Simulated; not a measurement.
# CaMoO4 (I4_1/a): the host for defect calculations, part 3 of 3

Aim: the runs on the perfect crystal CaMoO4 (I4_1/a) that a defect calculation needs first.

Plane-wave PAW DFT, PBEsol; relaxation of the host's cell and atoms; PAW set soft_1 (the session's first sound run).

So far. Step 3 (Dielectric tensors of the host): The principal values of the electronic dielectric tensor are 4.06, 4.06 and 4.11. The principal values of the static dielectric tensor are 10.32, 12.78 and 12.78.

**5. Defect free supercell relaxed from displaced atoms**

This step: plane-wave PAW DFT, PBEsol; relaxation of the defect-free supercell from random displacements, a test of the host's stability; PAW set soft_1.

Input file pristine.rattled/input.yaml:

```yaml
crystal:
  lattice:
    - [5.2049694837, 5.2049694837, 0.0]
    - [-5.2049694837, 5.2049694837, 0.0]
    - [0.0, 0.0, 11.3052713097]
  atoms:
    - { symbol: Ca, position: [0.0, 0.0, 0.5] }
    - { symbol: Ca, position: [0.0, 0.5, 0.0] }
    - { symbol: Ca, position: [0.5, 0.0, 0.0] }
    - { symbol: Ca, position: [0.5, 0.5, 0.5] }
    - { symbol: Ca, position: [0.25, 0.25, 0.75] }
    - { symbol: Ca, position: [0.25, 0.75, 0.25] }
    - { symbol: Ca, position: [0.75, 0.25, 0.25] }
    - { symbol: Ca, position: [0.75, 0.75, 0.75] }
    - { symbol: Mo, position: [0.0, 0.0, 0.0] }
    - { symbol: Mo, position: [0.0, 0.5, 0.5] }
    - { symbol: Mo, position: [0.5, 0.0, 0.5] }
    - { symbol: Mo, position: [0.5, 0.5, 0.0] }
    - { symbol: Mo, position: [0.25, 0.25, 0.25] }
    - { symbol: Mo, position: [0.25, 0.75, 0.75] }
    - { symbol: Mo, position: [0.75, 0.25, 0.75] }
    - { symbol: Mo, position: [0.75, 0.75, 0.25] }
    - { symbol: O, position: [0.0456148389, 0.1974380544, 0.9144126812] }
    - { symbol: O, position: [0.0456148389, 0.6974380544, 0.4144126812] }
    - { symbol: O, position: [0.5456148389, 0.1974380544, 0.4144126812] }
    - { symbol: O, position: [0.5456148389, 0.6974380544, 0.9144126812] }
    - { symbol: O, position: [0.4474380544, 0.2043851611, 0.1644126812] }
    - { symbol: O, position: [0.4474380544, 0.7043851611, 0.6644126812] }
    - { symbol: O, position: [0.9474380544, 0.2043851611, 0.6644126812] }
    - { symbol: O, position: [0.9474380544, 0.7043851611, 0.1644126812] }
    - { symbol: O, position: [0.0525619456, 0.2956148389, 0.1644126812] }
    - { symbol: O, position: [0.0525619456, 0.7956148389, 0.6644126812] }
    - { symbol: O, position: [0.5525619456, 0.2956148389, 0.6644126812] }
    - { symbol: O, position: [0.5525619456, 0.7956148389, 0.1644126812] }
    - { symbol: O, position: [0.4543851611, 0.3025619456, 0.9144126812] }
    - { symbol: O, position: [0.4543851611, 0.8025619456, 0.4144126812] }
    - { symbol: O, position: [0.9543851611, 0.3025619456, 0.4144126812] }
    - { symbol: O, position: [0.9543851611, 0.8025619456, 0.9144126812] }
    - { symbol: O, position: [0.2956148389, 0.4474380544, 0.3355873188] }
    - { symbol: O, position: [0.2956148389, 0.9474380544, 0.8355873188] }
    - { symbol: O, position: [0.7956148389, 0.4474380544, 0.8355873188] }
    - { symbol: O, position: [0.7956148389, 0.9474380544, 0.3355873188] }
    - { symbol: O, position: [0.1974380544, 0.4543851611, 0.5855873188] }
    - { symbol: O, position: [0.1974380544, 0.9543851611, 0.0855873188] }
    - { symbol: O, position: [0.6974380544, 0.4543851611, 0.0855873188] }
    - { symbol: O, position: [0.6974380544, 0.9543851611, 0.5855873188] }
    - { symbol: O, position: [0.2043851611, 0.0525619456, 0.3355873188] }
    - { symbol: O, position: [0.2043851611, 0.5525619456, 0.8355873188] }
    - { symbol: O, position: [0.7043851611, 0.0525619456, 0.8355873188] }
    - { symbol: O, position: [0.7043851611, 0.5525619456, 0.3355873188] }
    - { symbol: O, position: [0.3025619456, 0.0456148389, 0.5855873188] }
    - { symbol: O, position: [0.3025619456, 0.5456148389, 0.0855873188] }
    - { symbol: O, position: [0.8025619456, 0.0456148389, 0.0855873188] }
    - { symbol: O, position: [0.8025619456, 0.5456148389, 0.5855873188] }
basis:
  ecutwfc: 420
  xc_grid: 2
hamiltonian:
  xc: pbesol
  pseudopotentials: { kind: paw, paw: { folder: soft_1 }, xc_functional: pbe }
kpoints:
  mp_grid: { grid: [1, 1, 1] }
scf:
  occupations: { method: fermi_dirac, width: 0.01 }
  max_iter: 100
  lower_state_search: "off"
output:
  forces: true
relax:
  f_tol: 0.015
  max_steps: 120
  random_displacement: { amplitude: 0.06, seed: 4859 }
checkpoint:
  write: "../pristine.rattled.run"
  compress: false
  write_wavefunctions: false
  write_every: 100000
```

Launch:

```console
$ dft run input.yaml --threads 8 --pin off --max-ram 17899MiB --backend cpu --events-out ev --progress --plain --runs-dir out
```

Numbers of over 12 decimals in the logs are rounded to 6 here.

The log of the run:

```text
[...]
Crystal: 48 atoms, lattice volume = 612.558 Å³
Basis set: ecut = 420 eV, 12013 PW (Γ), exchange–correlation on 100×100×160 points (8 copies of the dense FFT grid, shifted against one another)
Bands: 240, of which v1, the nominal top of the filled ones, is band 192 counted from 1 (191 counted from 0)
Symmetry: 1 space group operations
k-points: 1
[...]
SCF iter   1: F=—  HF=-71557.985928 eV  |F-HF|=—  |Δ(HF+E_count)|=         —  Δρ=1.18e-1  dr2=1.71e2  ethr=3.10e-3  ⟨swp⟩=8.0  Hψ=1110  notcnv=0  defer=24
[...]
SCF iter   9: F=-71516.522176 eV  HF=-71516.522176 eV  |F-HF|=2.42e-8  |Δ(HF+E_count)|=   8.70e-6  Δρ=1.14e-5  dr2=7.03e-7  ethr=1.46e-9  ⟨swp⟩=4.0  Hψ=689  notcnv=0
SCF 1 converged in 9 iterations: F = -71516.522176 eV  dr2 = 7.03e-7
[...]
relax step   1: F+E_penalty+E_count = -71516.52217563 eV  Δ(F+E_penalty+E_count) = +0.000e0 eV  max|allowed force component| = 5.502e0 eV/Å  Δτ_max = 0.0000 Å  (9 SCF iters, dr2 threshold 5.63e-6 eV, accepted)
[...]
relax step   2: F+E_penalty+E_count = -71518.30585286 eV  Δ(F+E_penalty+E_count) = -1.784e0 eV  max|allowed force component| = 1.442e0 eV/Å  Δτ_max = 0.1560 Å  (7 SCF iters, dr2 threshold 1.00e-4 eV, accepted)
relax step   3: F+E_penalty+E_count = -71518.73855259 eV  Δ(F+E_penalty+E_count) = -4.327e-1 eV  max|allowed force component| = 5.691e-2 eV/Å  Δτ_max = 0.1201 Å  (7 SCF iters, dr2 threshold 1.00e-4 eV, accepted)
relax step   4: F+E_penalty+E_count = -71518.73855712 eV  Δ(F+E_penalty+E_count) = -4.531e-6 eV  max|allowed force component| = 5.711e-2 eV/Å  Δτ_max = 0.0000 Å  (4 SCF iters, accepted)
SCF iter   1: F=—  HF=-71518.747382 eV  |F-HF|=—  |Δ(HF+E_count)|=         —  Δρ=1.54e-3  dr2=1.00e-2  ethr=6.16e-5  ⟨swp⟩=4.0  Hψ=535  notcnv=0  defer=38
[...]
SCF iter   8: F=-71518.743076 eV  HF=-71518.743076 eV  |F-HF|=7.38e-8  |Δ(HF+E_count)|=   6.31e-8  Δρ=3.95e-6  dr2=9.78e-8  ethr=2.60e-11  ⟨swp⟩=3.0  Hψ=620  notcnv=0
SCF 5 converged in 8 iterations: F = -71518.743076 eV  dr2 = 9.78e-8
relax step   5: F+E_penalty+E_count = -71518.74307606 eV  Δ(F+E_penalty+E_count) = -4.519e-3 eV  max|allowed force component| = 2.089e-3 eV/Å  Δτ_max = 0.0207 Å  (8 SCF iters, accepted)
SCF converged after 8 iterations
Free energy (F): -71518.743076 eV
[...]
Internal energy: -71518.743076 eV  (E = F + TS)
E sigma→0 (E₀):  -71518.743076 eV
Fermi energy:    8.791859 eV
[...]
--- Forces (eV/Å), atoms counted from 1 ---
  atom   1  Ca     0.00093329    -0.00018587     0.00053684
  atom   2  Ca     0.00030760    -0.00091711    -0.00015214
  atom   3  Ca    -0.00011198    -0.00044481    -0.00061133
  atom   4  Ca    -0.00009159    -0.00052621    -0.00017058
  atom   5  Ca     0.00032913    -0.00018599    -0.00018342
  atom   6  Ca     0.00040688    -0.00025590    -0.00056966
  atom   7  Ca    -0.00018247     0.00117452     0.00004109
  atom   8  Ca     0.00003112     0.00042559    -0.00078026
  atom   9  Mo     0.00012917    -0.00042421     0.00030247
  atom  10  Mo    -0.00110811     0.00011092    -0.00048425
  atom  11  Mo    -0.00066248     0.00103593    -0.00077832
  atom  12  Mo     0.00027869     0.00041928     0.00006872
  atom  13  Mo     0.00015679     0.00050208     0.00153672
  atom  14  Mo    -0.00014779    -0.00155565    -0.00121350
  atom  15  Mo     0.00079811     0.00004775    -0.00093235
  atom  16  Mo    -0.00156762     0.00106478    -0.00004596
  atom  17  O      0.00104512    -0.00010094     0.00208850
  atom  18  O      0.00039492     0.00018475     0.00044998
  atom  19  O      0.00002591     0.00006955     0.00167909
  atom  20  O      0.00107261    -0.00013267     0.00000532
  atom  21  O     -0.00069579     0.00008868     0.00012636
  atom  22  O     -0.00034904    -0.00055280     0.00110650
  atom  23  O      0.00043791    -0.00007179     0.00082746
  atom  24  O     -0.00092650    -0.00094065     0.00079359
  atom  25  O      0.00053265     0.00016839     0.00035963
  atom  26  O      0.00064683    -0.00096178    -0.00017127
  atom  27  O     -0.00085160     0.00050778     0.00027980
  atom  28  O     -0.00090467     0.00119976     0.00095500
  atom  29  O      0.00006368    -0.00075309     0.00053258
  atom  30  O      0.00003102     0.00001930     0.00075700
  atom  31  O     -0.00016506     0.00173132    -0.00054025
  atom  32  O     -0.00099800    -0.00006936     0.00139367
  atom  33  O     -0.00043048     0.00030480    -0.00037114
  atom  34  O      0.00085979    -0.00130155    -0.00012595
  atom  35  O      0.00196459    -0.00106545    -0.00006528
  atom  36  O     -0.00104530    -0.00011269    -0.00073446
  atom  37  O     -0.00037955     0.00074903    -0.00026372
  atom  38  O      0.00074736    -0.00081390     0.00015783
  atom  39  O     -0.00065384     0.00022933    -0.00060317
  atom  40  O     -0.00084696     0.00052906     0.00023368
  atom  41  O      0.00082511     0.00034842    -0.00061043
  atom  42  O     -0.00091077    -0.00026674    -0.00094806
  atom  43  O      0.00015723     0.00004642     0.00013756
  atom  44  O     -0.00079104     0.00006554    -0.00120268
  atom  45  O     -0.00020389    -0.00008749    -0.00040357
  atom  46  O      0.00021478     0.00057800    -0.00073660
  atom  47  O      0.00089046     0.00071189    -0.00015618
  atom  48  O      0.00074820    -0.00059996    -0.00151587
  max |Σ_I F_I| component: 1.37e-5 eV/Å
--- Relaxed structure (5 steps of the walk, 5 accepted, 0 SCFs on fresh bases) ---
  F+E_penalty+E_count = -71518.74307606 eV   max|allowed force component| = 2.089e-3 eV/Å
  atoms:
    - { symbol: Ca, position: [0.000421, 0.000693, 0.500288] }
    - { symbol: Ca, position: [0.000470, 0.500793, 0.000282] }
    - { symbol: Ca, position: [0.500480, 0.000770, 0.000302] }
    - { symbol: Ca, position: [0.500450, 0.500677, 0.500294] }
    - { symbol: Ca, position: [0.250470, 0.250790, 0.750286] }
    - { symbol: Ca, position: [0.250422, 0.750701, 0.250297] }
    - { symbol: Ca, position: [0.750414, 0.250601, 0.250283] }
    - { symbol: Ca, position: [0.750456, 0.750787, 0.750311] }
    - { symbol: Mo, position: [0.000447, 0.000825, 0.000243] }
    - { symbol: Mo, position: [0.000421, 0.500631, 0.500309] }
    - { symbol: Mo, position: [0.500440, 0.000624, 0.500284] }
    - { symbol: Mo, position: [0.500456, 0.500793, 0.000304] }
    - { symbol: Mo, position: [0.250406, 0.250655, 0.250242] }
    - { symbol: Mo, position: [0.250512, 0.750840, 0.750332] }
    - { symbol: Mo, position: [0.750458, 0.250831, 0.750325] }
    - { symbol: Mo, position: [0.750472, 0.750566, 0.250276] }
    - { symbol: O, position: [0.047519, 0.197901, 0.914799] }
    - { symbol: O, position: [0.047563, 0.697683, 0.414873] }
    - { symbol: O, position: [0.547560, 0.197658, 0.414832] }
    - { symbol: O, position: [0.547563, 0.697899, 0.914903] }
    - { symbol: O, position: [0.447527, 0.203507, 0.164866] }
    - { symbol: O, position: [0.447515, 0.703644, 0.664856] }
    - { symbol: O, position: [0.947468, 0.203658, 0.664865] }
    - { symbol: O, position: [0.947569, 0.703517, 0.164856] }
    - { symbol: O, position: [0.053327, 0.297839, 0.164835] }
    - { symbol: O, position: [0.053445, 0.797946, 0.664918] }
    - { symbol: O, position: [0.553412, 0.297844, 0.664859] }
    - { symbol: O, position: [0.553412, 0.797712, 0.164843] }
    - { symbol: O, position: [0.453378, 0.303751, 0.914850] }
    - { symbol: O, position: [0.453254, 0.803578, 0.414844] }
    - { symbol: O, position: [0.953188, 0.303539, 0.414929] }
    - { symbol: O, position: [0.953412, 0.803736, 0.914821] }
    - { symbol: O, position: [0.297531, 0.447667, 0.335711] }
    - { symbol: O, position: [0.297669, 0.947953, 0.835718] }
    - { symbol: O, position: [0.797555, 0.447958, 0.835715] }
    - { symbol: O, position: [0.797592, 0.947636, 0.335687] }
    - { symbol: O, position: [0.197517, 0.453524, 0.585709] }
    - { symbol: O, position: [0.197487, 0.953698, 0.085690] }
    - { symbol: O, position: [0.697505, 0.453587, 0.085729] }
    - { symbol: O, position: [0.697545, 0.953483, 0.585665] }
    - { symbol: O, position: [0.203205, 0.053620, 0.335677] }
    - { symbol: O, position: [0.203417, 0.553754, 0.835752] }
    - { symbol: O, position: [0.703341, 0.053730, 0.835719] }
    - { symbol: O, position: [0.703336, 0.553531, 0.335735] }
    - { symbol: O, position: [0.303398, 0.047847, 0.585708] }
    - { symbol: O, position: [0.303372, 0.547806, 0.085745] }
    - { symbol: O, position: [0.803356, 0.047848, 0.085666] }
    - { symbol: O, position: [0.803415, 0.547896, 0.585764] }
```

The job ended after 11 s (8 threads of Arm Neoverse V1, shared host; peak memory 0.81 GiB).

The steps of the relaxation:

| step | energy less that of the first step (eV) | largest force component (eV/Å) |
| --- | --- | --- |
| 1 | 0.0000 | 5.5022 |
| 2 | -1.7837 | 1.4423 |
| 3 | -2.2164 | 0.0569 |
| 4 | -2.2164 | 0.0571 |
| 5 | -2.2209 | 0.0021 |

The atoms that moved most (Å, from the sites as typed, ahead of the random displacement, the mean shift of all atoms taken out):

| atom | dx | dy | dz | length |
| --- | --- | --- | --- | --- |
| O31 | -0.010 | -0.007 | 0.003 | 0.013 |
| O26 | -0.006 | 0.011 | 0.002 | 0.013 |
| O41 | -0.010 | -0.007 | -0.002 | 0.012 |
| O40 | 0.007 | -0.010 | -0.002 | 0.012 |
| O21 | 0.006 | -0.010 | 0.002 | 0.012 |
| O37 | 0.006 | -0.010 | -0.002 | 0.012 |
| O36 | 0.011 | 0.005 | -0.002 | 0.012 |
| O24 | 0.007 | -0.010 | 0.002 | 0.012 |

The relaxation ends 46 meV an atom lower than the displaced start, with a largest force component of 0.0021 eV/Å.

**6. Host on a dense mesh**

This step: plane-wave PAW DFT, PBEsol; single point of the defect-free host, a test of the k-point sampling; PAW set soft_1.

System of this step: CaMoO4 (I4_1/a). It takes space group I4_1/a (No. 88, tetragonal). Conventional cell: a = 5.205 Å, b = 5.205 Å, c = 11.305 Å, α = 90.00°, β = 90.00°, γ = 90.00°. Nearest to Ca lie 8 O at 2.42 to 2.45 Å. Nearest to Mo lie 4 O at 1.78 Å. O has 1 Mo at 1.78 Å and 2 Ca at 2.42 to 2.45 Å nearest. Farther neighbours and most contacts between anions are not listed.

Input file dense/input.yaml:

```yaml
crystal:
  lattice:
    - [-2.6024847418, 2.6024847418, 5.6526356549]
    - [2.6024847418, -2.6024847418, 5.6526356549]
    - [2.6024847418, 2.6024847418, -5.6526356549]
  atoms:
    - { symbol: Ca, position: [0.5, 0.5, 0.0] }
    - { symbol: Ca, position: [0.25, 0.75, 0.5] }
    - { symbol: Mo, position: [0.0, 0.0, 0.0] }
    - { symbol: Mo, position: [0.75, 0.25, 0.5] }
    - { symbol: O, position: [0.1574655744, 0.7625894656, 0.0912296777] }
    - { symbol: O, position: [0.8162358967, 0.4074655744, 0.8948761088] }
    - { symbol: O, position: [0.5125894656, 0.9213597879, 0.1051238912] }
    - { symbol: O, position: [0.6713597879, 0.0662358967, 0.9087703223] }
    - { symbol: O, position: [0.0786402121, 0.1837641033, 0.5912296777] }
    - { symbol: O, position: [0.2374105344, 0.3286402121, 0.3948761088] }
    - { symbol: O, position: [0.5925344256, 0.4874105344, 0.4087703223] }
    - { symbol: O, position: [0.9337641033, 0.8425344256, 0.6051238912] }
basis:
  ecutwfc: 420
  xc_grid: 2
hamiltonian:
  xc: pbesol
  pseudopotentials: { kind: paw, paw: { folder: soft_1 }, xc_functional: pbe }
kpoints:
  mp_grid: { grid: [8, 8, 8] }
scf:
  occupations: { method: fermi_dirac, width: 0.01 }
  max_iter: 100
  lower_state_search: "off"
checkpoint:
  write: "../dense.run"
  compress: false
  write_wavefunctions: false
  write_every: 100000
```

The log of the run:

```text
[...]
Crystal: 12 atoms, lattice volume = 153.140 Å³
Basis set: ecut = 420 eV, 3043 PW (Γ), exchange–correlation on 96×96×96 points (8 copies of the dense FFT grid, shifted against one another)
Bands: 60, of which v1, the nominal top of the filled ones, is band 48 counted from 1 (47 counted from 0)
Symmetry: 8 space group operations
[...]
k-points: 78 of 512
[...]
SCF iter   1: F=—  HF=-17890.386419 eV  |F-HF|=—  |Δ(HF+E_count)|=         —  Δρ=1.18e-1  dr2=4.41e1  ethr=3.10e-3  ⟨swp⟩=9.6  Hψ=22813  notcnv=0  defer=8
[...]
SCF iter   9: F=-17879.883957 eV  HF=-17879.883957 eV  |F-HF|=9.20e-9  |Δ(HF+E_count)|=   5.59e-7  Δρ=5.28e-6  dr2=3.70e-8  ethr=1.04e-10  ⟨swp⟩=3.0  Hψ=10020  notcnv=0
SCF 1 converged in 9 iterations: F = -17879.883957 eV  dr2 = 3.70e-8
[...]
SCF converged after 9 iterations
Free energy (F): -17879.883957 eV
[...]
Internal energy: -17879.883957 eV  (E = F + TS)
E sigma→0 (E₀):  -17879.883957 eV
Fermi energy:    8.781762 eV
[...]
```

Run time: 7.6 s. Hardware: 8 threads; peak memory 1 GiB.

**7. Defect free supercell at the zone centre**

The supercell is run at the zone centre, to see how far that sampling misses the dense mesh.

System of this step: CaMoO4 (I4_1/a). The cell holds 48 atoms: 8 Ca, 8 Mo and 32 O. Its edges and angles: a = 7.361 Å, b = 7.361 Å, c = 11.305 Å, α = 90.0°, β = 90.0°, γ = 90.0°.

pristine.sampling_gamma/input.yaml, as its differences from pristine.rattled/input.yaml of step 5:

```diff
@@ -66,10 +66,4 @@
   lower_state_search: "off"
-output:
-  forces: true
-relax:
-  f_tol: 0.015
-  max_steps: 120
-  random_displacement: { amplitude: 0.06, seed: 4859 }
 checkpoint:
-  write: "../pristine.rattled.run"
+  write: "../pristine.sampling_gamma.run"
   compress: false
```

The log of the run:

```text
[...]
Crystal: 48 atoms, lattice volume = 612.558 Å³
Basis set: ecut = 420 eV, 12013 PW (Γ), exchange–correlation on 100×100×160 points (8 copies of the dense FFT grid, shifted against one another)
Bands: 240, of which v1, the nominal top of the filled ones, is band 192 counted from 1 (191 counted from 0)
Symmetry: 32 space group operations
[...]
k-points: 1
[...]
SCF iter   1: F=—  HF=-71560.861758 eV  |F-HF|=—  |Δ(HF+E_count)|=         —  Δρ=1.18e-1  dr2=1.75e2  ethr=3.10e-3  ⟨swp⟩=8.0  Hψ=1108  notcnv=0  defer=13
[...]
SCF iter   9: F=-71518.737058 eV  HF=-71518.737058 eV  |F-HF|=8.39e-8  |Δ(HF+E_count)|=   4.12e-6  Δρ=3.68e-6  dr2=5.89e-8  ethr=2.60e-11  ⟨swp⟩=2.0  Hψ=619  notcnv=0
SCF 1 converged in 9 iterations: F = -71518.737058 eV  dr2 = 5.89e-8
[...]
SCF converged after 9 iterations
Free energy (F): -71518.737058 eV
[...]
Internal energy: -71518.737058 eV  (E = F + TS)
E sigma→0 (E₀):  -71518.737058 eV
Fermi energy:    8.792059 eV
[...]
```

The job ended after 2.6 s (8 threads; peak memory 0.79 GiB).

**8. Defect free supercell at the quarter point**

The supercell is run at one point off the zone centre, to see how far that sampling misses the dense mesh.

pristine.sampling_quarter/input.yaml, as its differences from pristine.sampling_gamma/input.yaml of step 7:

```diff
@@ -61,3 +61,3 @@
 kpoints:
-  mp_grid: { grid: [1, 1, 1] }
+  mp_grid: { grid: [1, 1, 1], shift: [0.25, 0.25, 0.25] }
 scf:
@@ -67,3 +67,3 @@
 checkpoint:
-  write: "../pristine.sampling_gamma.run"
+  write: "../pristine.sampling_quarter.run"
   compress: false
```

The log of the run:

```text
[...]
Crystal: 48 atoms, lattice volume = 612.558 Å³
Basis set: ecut = 420 eV, 12013 PW (Γ), exchange–correlation on 100×100×160 points (8 copies of the dense FFT grid, shifted against one another)
Bands: 240, of which v1, the nominal top of the filled ones, is band 192 counted from 1 (191 counted from 0)
Symmetry: 8 space group operations
k-points: 1
[...]
SCF iter   1: F=—  HF=-71561.554929 eV  |F-HF|=—  |Δ(HF+E_count)|=         —  Δρ=1.17e-1  dr2=1.74e2  ethr=3.10e-3  ⟨swp⟩=9.0  Hψ=1169  notcnv=0  defer=4
[...]
SCF iter  10: F=-71519.538072 eV  HF=-71519.538072 eV  |F-HF|=2.82e-9  |Δ(HF+E_count)|=   8.77e-8  Δρ=1.84e-6  dr2=1.57e-8  ethr=2.60e-11  ⟨swp⟩=3.0  Hψ=422  notcnv=0
SCF 1 converged in 10 iterations: F = -71519.538072 eV  dr2 = 1.57e-8
[...]
SCF converged after 10 iterations
Free energy (F): -71519.538072 eV
[...]
Internal energy: -71519.538072 eV  (E = F + TS)
E sigma→0 (E₀):  -71519.538072 eV
Fermi energy:    8.811536 eV
[...]
```

Wall time 3.7 s (8 threads); peak memory 1 GiB; 19 s of CPU time.

**9. Outcome**

```json
{
  "primitive cell vectors, lengths": "6.745, 6.745, 6.745 Å",
  "electronic dielectric constant": "principal values (4.06, 4.06, 4.11)",
  "static dielectric constant": "principal values (10.32, 12.78, 12.78)",
  "gap on the k-mesh of the response run (PBEsol)": "3.38 eV",
  "supercell relaxed in its symmetry less the displaced and relaxed one": "0.000 eV",
  "energy an atom at the zone centre alone less that on the dense mesh": "0.017 eV",
  "energy an atom at one point at (¼, ¼, ¼) less that on the dense mesh": "0.000 eV"
}
```

What this shows: Step 4: From the first step to the last the energy fell by 0.006 eV, and the largest move was 0.011 Å (O32 and 31 other atoms alike). Step 5: The energy fell by 2.221 eV from the randomly displaced start; against the sites as typed, O31 ends farthest off, by 0.01 Å, once the mean shift is taken out. The displaced cell ends within 0.01 eV of the symmetric one relaxed in its symmetry, so no lower structure shows in this supercell. The k-mesh can miss the band edges, so this gap is an upper bound at this level. All at zero temperature.

[Logs are printed without paths, hosts, clocks, repeated set-up lines and the standing remarks that a program may print on its own settings, such as how far it seeks lower states.]

[Hosts, paths, dates, database ids (printed as entryN), source tags and the programs' standing remarks are cut or masked in the printed files.]

[Runs of the host that timed out are not shown.]

[For some hosts the program warned that the k-mesh of the response run may be too coarse for force constants and the static dielectric constant; such warnings are not always shown.]
